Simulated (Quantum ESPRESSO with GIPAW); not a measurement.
## 19F and 25Mg NMR of SrMgF4, calculated

Wanted: NMR shieldings for each site of SrMgF4.

Main program and level: Quantum ESPRESSO with GIPAW 8.0dev (patched build); DFT, PBEsol, plane-wave PAW (pslibrary 1.0.0 recipes), scalar-relativistic, GIPAW; a patched development version of the program.

### 1. Set-up

It takes space group Cmc2_1 (No. 36, orthorhombic). Conventional cell: a = 3.937 Å, b = 14.488 Å, c = 5.638 Å, α = 90.00°, β = 90.00°, γ = 90.00°. Nearest to Sr lie 9 F at 2.44 to 2.91 Å. Mg has 6 F at 1.95 to 2.03 Å nearest. Nearest to F lie 2 Mg at 1.97 Å and 1 Sr at 2.59 Å. Nearest to F lie 1 Mg at 2.02 Å and 3 Sr at 2.44 to 2.50 Å. F has 2 Mg at 1.95 to 2.03 Å and 2 Sr at 2.74 Å nearest. Nearest to F lie 1 Mg at 1.96 Å and 3 Sr at 2.49 to 2.91 Å. Farther neighbours and most contacts between anions are not listed.

The cell is an entry of the Crystallography Open Database; it need not be the form that is stable at ambient conditions.

This structure had its atoms relaxed beforehand (DFT, PBEsol, plane-wave PAW (pslibrary 1.0.0 recipes), Quantum ESPRESSO with GIPAW), starting from the database entry, since shieldings follow bond lengths closely.

### 2. Self-consistent run

First the ground state. The response equations take the occupied wavefunctions as exact, so conv_thr is set much tighter than for an energy. No empty states are asked for: the response is solved without them. The mesh has a spacing of 0.42 Å⁻¹ at most. The PAW files were made with ld1.x from the pslibrary 1.0.0 recipes, with GIPAW reconstruction switched on (the recipe of F slightly mended, as the packaged one fails to give a sound file).

File scf.in:

```
&control
  calculation = 'scf'
  prefix = 'x'
  outdir = './tmp/'
  pseudo_dir = './'
/
&system
  ibrav = 0
  nat = 12
  ntyp = 3
  ecutwfc = 65
  ecutrho = 390
  nbnd = 48
/
&electrons
  conv_thr = 1.0d-10
  mixing_beta = 0.7
  electron_maxstep = 100
/
ATOMIC_SPECIES
  Sr 87.620 Sr.pbesol-spn-kjpaw_psl.1.0.0-gipaw.UPF
  Mg 24.305 Mg.pbesol-spnl-kjpaw_psl.1.0.0-gipaw.UPF
  F 18.998 F.pbesol-n-kjpaw_psl.1.0.0-gipaw.UPF
CELL_PARAMETERS angstrom
  1.96850000 -7.24400000 0.00000000
  1.96850000 7.24400000 0.00000000
  0.00000000 0.00000000 5.63800000
ATOMIC_POSITIONS crystal
  Sr 0.34033450 0.65966550 0.53868898
  Sr 0.65966550 0.34033450 0.03868898
  Mg 0.91606002 0.08393998 0.09507486
  Mg 0.08393998 0.91606002 0.59507486
  F 0.41425593 0.58574407 0.12102410
  F 0.58574407 0.41425593 0.62102410
  F 0.79783127 0.20216873 0.28664167
  F 0.20216873 0.79783127 0.78664167
  F 0.03518189 0.96481811 0.93324695
  F 0.96481811 0.03518189 0.43324695
  F 0.83909328 0.16090672 0.80830345
  F 0.16090672 0.83909328 0.30830345
K_POINTS automatic
  4 4 3 0 0 0
```

Run with:

```sh
$ mpirun -np 4 pw.x -nk 4 -in scf.in > scf.out
```

Log:

```text
using ibrav=0 with symmetry is DISCOURAGED, use correct ibrav instead

     bravais-lattice index     =            0
     lattice parameter (alat)  =      14.1856  a.u.
     unit-cell volume          =    1085.0894 (a.u.)^3
     number of atoms/cell      =           12
     number of atomic types    =            3
     number of electrons       =        96.00
     number of Kohn-Sham states=           48
     kinetic-energy cutoff     =      65.0000  Ry
     charge density cutoff     =     390.0000  Ry
     scf convergence threshold =      1.0E-10
     mixing beta               =       0.7000
     number of iterations used =            8  plain     mixing
     Exchange-correlation= SLA-PW-PSX-PSC
                           (   1   4  10   8   0   0   0)
[...]
Sr               10.00    87.62000     Sr( 1.00)
     Mg               10.00    24.30500     Mg( 1.00)
     F                 7.00    18.99800     F ( 1.00)

      4 Sym. Ops. (no inversion) found ( 2 have fractional translation)
[...]
number of k points=    14
[...]
Dense  grid:   141211 G-vectors     FFT dimensions: (  90,  90,  72)

     Smooth grid:    76803 G-vectors     FFT dimensions: (  75,  75,  60)

     Check: negative core charge=   -0.000009

     Initial potential from superposition of free atoms

     starting charge      95.9841, renormalised to      96.0000
     Starting wfcs are   58 randomized atomic wfcs

     Self-consistent Calculation

     iteration #  1     ecut=    65.00 Ry     beta= 0.70
     Davidson diagonalization with overlap
     ethr =  1.00E-02,  avg # of iterations =  2.0

     total energy              =   -1265.24869290 Ry
     estimated scf accuracy    <       1.39031708 Ry

     iteration #  2     ecut=    65.00 Ry     beta= 0.70
     Davidson diagonalization with overlap
     ethr =  1.45E-03,  avg # of iterations =  3.8

     total energy              =   -1265.66055559 Ry
     estimated scf accuracy    <       1.41396033 Ry

     iteration #  3     ecut=    65.00 Ry     beta= 0.70
     Davidson diagonalization with overlap
     ethr =  1.45E-03,  avg # of iterations =  2.0

     total energy              =   -1265.92677563 Ry
     estimated scf accuracy    <       0.00799823 Ry

[...]
total energy              =   -1265.93493779 Ry
[...]
iteration # 11     ecut=    65.00 Ry     beta= 0.70
     Davidson diagonalization with overlap
     ethr =  8.66E-13,  avg # of iterations =  3.1

     total energy              =   -1265.93493779 Ry
     estimated scf accuracy    <          3.6E-10 Ry

     iteration # 12     ecut=    65.00 Ry     beta= 0.70
     Davidson diagonalization with overlap
     ethr =  3.78E-13,  avg # of iterations =  2.0

     End of self-consistent calculation
     [one-electron energies left out]

!    total energy              =   -1265.93493779 Ry
     total all-electron energy =    -15105.760603 Ry
     estimated scf accuracy    <          5.3E-11 Ry

     The total energy is the sum of the following terms:
     one-electron contribution =    -422.23665532 Ry
     hartree contribution      =     258.50221695 Ry
     xc contribution           =    -147.51081864 Ry
     ewald contribution        =    -464.44331038 Ry
     one-center paw contrib.   =    -490.24637040 Ry

     convergence has been achieved in  12 iterations
[...]
JOB DONE.
```

It took 75 s on 4 MPI ranks of Arm Neoverse V2, shared host; peak memory 1.2 GiB; 5 min of CPU time.

It converged in 12 cycles to an estimated accuracy of 5e-11 Ry, on 14 irreducible k-points.

### 3. GIPAW: job nmr

A uniform field breaks periodicity, so gipaw.x applies it as a wave of small q and takes the limit. It solves for the first-order states, builds the induced current and gets the field at each nucleus by Biot–Savart; the PAW spheres add what the smooth waves miss near the nuclei. pawproj makes the reconstruction use the PAW data sets' own projectors.

File nmr.in:

```
&inputgipaw
  job = 'nmr'
  prefix = 'x'
  tmp_dir = './tmp/'
  restart_mode = 'from_scratch'
  verbosity = 'low'
  q_gipaw = 0.01
  spline_ps = .true.
  conv_threshold = 1.0d-11
  use_nmr_macroscopic_shape = .false.
  pawproj(1) = .true.
  pawproj(2) = .true.
  pawproj(3) = .true.
/
```

Run with:

```sh
$ mpirun -np 4 gipaw.x -in nmr.in > nmr.out
```

Log:

```text
[banner, memory and clock lines left out]
[a note of our patched build left out]

     Parallelizing q-star over 1 images

     IMPORTANT: XC functional enforced from input :
     Exchange-correlation= PBESOL
                           (   1   4  10   8   0   0   0)
     Any further DFT definition will be discarded
     Please, verify this is what you really want

     Check: negative core charge=   -0.000009
[...]
projs nearly linearly dependent: l=0  n1,n2= 1, 2  s=  0.99265140
[...]
alpha_pv=    140.3315 eV

     spline_ps is .false., expect some extrapolation errors

     q-space interpolation up to    78.00 Rydberg

     GIPAW job: nmr
     NMR macroscopic correction: no
[...]
Computing the magnetic susceptibility     isolve=0    ethr=  0.1000E-10
     Starting from scratch
     k-point #    1 of    14      pool #  1    cpu time:       1.2
[...]
End of magnetic susceptibility calculation

     f-sum rule (1st term):
           -80.9966         -0.0000          0.0000
             0.0000        -80.9938          0.0000
             0.0000          0.0000        -81.0008

     f-sum rule (2nd term):
            -3.3393          0.0000          0.0000
            -0.0000         -3.3410          0.0000
             0.0000          0.0000         -3.3350

     f-sum rule (should be   -84.3270):
           -84.3360          0.0000          0.0000
             0.0000        -84.3348          0.0000
             0.0000          0.0000        -84.3358

[... susceptibilities left out ...]
     Contributions to the NMR chemical shifts: -------------------------------

     Macroscopic shape contribution in ppm:                    0.00
             0.0000          0.0000          0.0000
             0.0000          0.0000          0.0000
             0.0000          0.0000          0.0000

     Core contribution in ppm:

     Atom  1  Sr  pos: (  0.262232  0.308156  0.404589)  core sigma:        3439.71
     Atom  2  Sr  pos: (  0.262232 -0.308156  0.029058)  core sigma:        3439.71
     Atom  3  Mg  pos: (  0.262232 -0.803000  0.071407)  core sigma:         412.20
     Atom  4  Mg  pos: (  0.262232  0.803000  0.446938)  core sigma:         412.20
     Atom  5  F   pos: (  0.262232  0.165487  0.090897)  core sigma:         305.83
     Atom  6  F   pos: (  0.262232 -0.165487  0.466428)  core sigma:         305.83
     Atom  7  F   pos: (  0.262232 -0.574817  0.215286)  core sigma:         305.83
     Atom  8  F   pos: (  0.262232  0.574817  0.590817)  core sigma:         305.83
     Atom  9  F   pos: (  0.262232  0.897103  0.700927)  core sigma:         305.83
     Atom 10  F   pos: (  0.262232 -0.897103  0.325396)  core sigma:         305.83
     Atom 11  F   pos: (  0.262232 -0.654453  0.607086)  core sigma:         305.83
     Atom 12  F   pos: (  0.262232  0.654453  0.231555)  core sigma:         305.83

     Bare contribution in ppm:

     Atom  1  Sr  pos: (  0.262232  0.308156  0.404589)  bare sigma:         111.83
[...]
Atom  2  Sr  pos: (  0.262232 -0.308156  0.029058)  bare sigma:         111.83
[...]
Atom  3  Mg  pos: (  0.262232 -0.803000  0.071407)  bare sigma:          94.86
[...]
Atom  4  Mg  pos: (  0.262232  0.803000  0.446938)  bare sigma:          94.86
[...]
Atom  5  F   pos: (  0.262232  0.165487  0.090897)  bare sigma:          94.85
[...]
Atom  6  F   pos: (  0.262232 -0.165487  0.466428)  bare sigma:          94.85
[...]
Atom  7  F   pos: (  0.262232 -0.574817  0.215286)  bare sigma:          77.90
[...]
Atom  8  F   pos: (  0.262232  0.574817  0.590817)  bare sigma:          77.90
[...]
Atom  9  F   pos: (  0.262232  0.897103  0.700927)  bare sigma:          94.06
[...]
Atom 10  F   pos: (  0.262232 -0.897103  0.325396)  bare sigma:          94.06
[...]
Atom 11  F   pos: (  0.262232 -0.654453  0.607086)  bare sigma:          83.75
[...]
Atom 12  F   pos: (  0.262232  0.654453  0.231555)  bare sigma:          83.75
[...]
Diamagnetic contribution in ppm:

     Atom  1  Sr  pos: (  0.262232  0.308156  0.404589)  dia sigma:         -26.17
[...]
Atom  2  Sr  pos: (  0.262232 -0.308156  0.029058)  dia sigma:         -26.17
[...]
Atom  3  Mg  pos: (  0.262232 -0.803000  0.071407)  dia sigma:         168.93
[...]
Atom  4  Mg  pos: (  0.262232  0.803000  0.446938)  dia sigma:         168.93
[...]
Atom  5  F   pos: (  0.262232  0.165487  0.090897)  dia sigma:          43.36
[...]
Atom  6  F   pos: (  0.262232 -0.165487  0.466428)  dia sigma:          43.36
[...]
Atom  7  F   pos: (  0.262232 -0.574817  0.215286)  dia sigma:          43.28
[...]
Atom  8  F   pos: (  0.262232  0.574817  0.590817)  dia sigma:          43.28
[...]
Atom  9  F   pos: (  0.262232  0.897103  0.700927)  dia sigma:          43.33
[...]
Atom  5  F   pos: (  0.262232  0.165487  0.090897)  para sigma:         184.03
[...]
Atom  6  F   pos: (  0.262232 -0.165487  0.466428)  para sigma:         184.03
[...]
Atom  7  F   pos: (  0.262232 -0.574817  0.215286)  para sigma:         110.41
[...]
Atom  8  F   pos: (  0.262232  0.574817  0.590817)  para sigma:         110.41
[...]
Atom  9  F   pos: (  0.262232  0.897103  0.700927)  para sigma:         180.69
[...]
Atom 10  F   pos: (  0.262232 -0.897103  0.325396)  para sigma:         180.69
[...]
Atom 11  F   pos: (  0.262232 -0.654453  0.607086)  para sigma:         138.45
[...]
Atom 12  F   pos: (  0.262232  0.654453  0.231555)  para sigma:         138.45
[...]
Paramagnetic US occ-occ contribution in ppm:

     Atom  1  Sr  pos: (  0.262232  0.308156  0.404589)  para_oo sigma:          -6.00
[...]
Atom  2  Sr  pos: (  0.262232 -0.308156  0.029058)  para_oo sigma:          -6.00
[...]
Atom  3  Mg  pos: (  0.262232 -0.803000  0.071407)  para_oo sigma:          -1.97
[...]
Atom  4  Mg  pos: (  0.262232  0.803000  0.446938)  para_oo sigma:          -1.97
[...]
Atom  5  F   pos: (  0.262232  0.165487  0.090897)  para_oo sigma:          -1.90
[...]
Atom  6  F   pos: (  0.262232 -0.165487  0.466428)  para_oo sigma:          -1.90
[...]
Atom  7  F   pos: (  0.262232 -0.574817  0.215286)  para_oo sigma:          -0.83
[...]
Atom  8  F   pos: (  0.262232  0.574817  0.590817)  para_oo sigma:          -0.83
[...]
Atom  9  F   pos: (  0.262232  0.897103  0.700927)  para_oo sigma:          -1.89
[...]
Atom 10  F   pos: (  0.262232 -0.897103  0.325396)  para_oo sigma:          -1.89
[...]
Atom 11  F   pos: (  0.262232 -0.654453  0.607086)  para_oo sigma:          -1.10
[...]
Atom 12  F   pos: (  0.262232  0.654453  0.231555)  para_oo sigma:          -1.10
[...]
Paramagnetic US L_R Q_R contribution in ppm:

     Atom  1  Sr  pos: (  0.262232  0.308156  0.404589)  para_lq sigma:         784.15
[...]
Atom  2  Sr  pos: (  0.262232 -0.308156  0.029058)  para_lq sigma:         784.15
[...]
Atom  3  Mg  pos: (  0.262232 -0.803000  0.071407)  para_lq sigma:        -366.55
[...]
Atom  4  Mg  pos: (  0.262232  0.803000  0.446938)  para_lq sigma:        -366.55
[...]
Atom  5  F   pos: (  0.262232  0.165487  0.090897)  para_lq sigma:        -304.80
[...]
Atom  6  F   pos: (  0.262232 -0.165487  0.466428)  para_lq sigma:        -304.80
[...]
Atom  7  F   pos: (  0.262232 -0.574817  0.215286)  para_lq sigma:        -304.16
[...]
Atom  8  F   pos: (  0.262232  0.574817  0.590817)  para_lq sigma:        -304.16
[...]
Atom  9  F   pos: (  0.262232  0.897103  0.700927)  para_lq sigma:        -304.85
[...]
Atom 10  F   pos: (  0.262232 -0.897103  0.325396)  para_lq sigma:        -304.85
[...]
Atom 11  F   pos: (  0.262232 -0.654453  0.607086)  para_lq sigma:        -306.54
[...]
Atom 12  F   pos: (  0.262232  0.654453  0.231555)  para_lq sigma:        -306.54
[...]
Total NMR chemical shifts in ppm: ---------------------------------------
     (adopting the Simpson convention for anisotropy and asymmetry)-----------

     Atom  1  Sr  pos: (  0.262232  0.308156  0.404589)  Total sigma:        3023.50
          3072.3136          0.0000         -0.0000
             0.0000       2961.9866         41.0982
             0.0000         42.0759       3036.1931

     Sr      1    anisotropy:   -120.21    eta:    0.2183
[...]
Atom  2  Sr  pos: (  0.262232 -0.308156  0.029058)  Total sigma:        3023.50
[... its tensor is left out ...]
     Atom  3  Mg  pos: (  0.262232 -0.803000  0.071407)  Total sigma:         554.38
           554.4794          0.0000         -0.0000
            -0.0000        554.2557          1.4188
             0.0000          1.5804        554.4072

     Mg      3    anisotropy:     -2.33    eta:    0.8728
[...]
Atom  4  Mg  pos: (  0.262232  0.803000  0.446938)  Total sigma:         554.38
[... its tensor is left out ...]
     Atom  5  F   pos: (  0.262232  0.165487  0.090897)  Total sigma:         321.36
           322.9165         -0.0000         -0.0000
            -0.0000        309.4617         12.3091
             0.0000         11.6771        331.7148

     F       5    anisotropy:    -25.70    eta:    0.8188
[...]
Atom  6  F   pos: (  0.262232 -0.165487  0.466428)  Total sigma:         321.36
[... its tensor is left out ...]
     Atom  7  F   pos: (  0.262232 -0.574817  0.215286)  Total sigma:         232.43
           233.2328         -0.0000         -0.0000
            -0.0000        235.8606        -43.1216
            -0.0000        -45.4984        228.1941

     F       7    anisotropy:    -67.32    eta:    0.9642
[...]
Atom  8  F   pos: (  0.262232  0.574817  0.590817)  Total sigma:         232.43
[... its tensor is left out ...]
     Atom  9  F   pos: (  0.262232  0.897103  0.700927)  Total sigma:         317.17
           311.2920          0.0000          0.0000
            -0.0000        336.2125         11.7478
            -0.0000          8.3589        303.9974

     F       9    anisotropy:     32.89    eta:    0.4641
[...]
Atom 10  F   pos: (  0.262232 -0.897103  0.325396)  Total sigma:         317.17
[... its tensor is left out ...]
     Atom 11  F   pos: (  0.262232 -0.654453  0.607086)  Total sigma:         263.62
           289.7367         -0.0000          0.0000
             0.0000        225.1591        -14.2927
            -0.0000        -16.0696        275.9531

     F      11    anisotropy:    -63.97    eta:    0.2249
[...]
Atom 12  F   pos: (  0.262232  0.654453  0.231555)  Total sigma:         263.62
[... its tensor is left out ...]
```

Wall time 24 min (4 MPI ranks); peak memory 0.7 GiB.

[end of part 1 of 2]

[Banner, clock, file and message-heading lines were taken out of the pw.x and gipaw.x logs.]

[Logs are printed without paths, hosts, clocks, repeated set-up lines and the standing remarks that a program may print on its own settings, such as how far it seeks lower states.]

[Hosts, paths, dates, database ids (printed as entryN), source tags and the programs' standing remarks are cut or masked in the printed files.]

[Where no reference line passes its bar on scatter, no shift is given, so a measured shift of this compound may stand uncompared.]
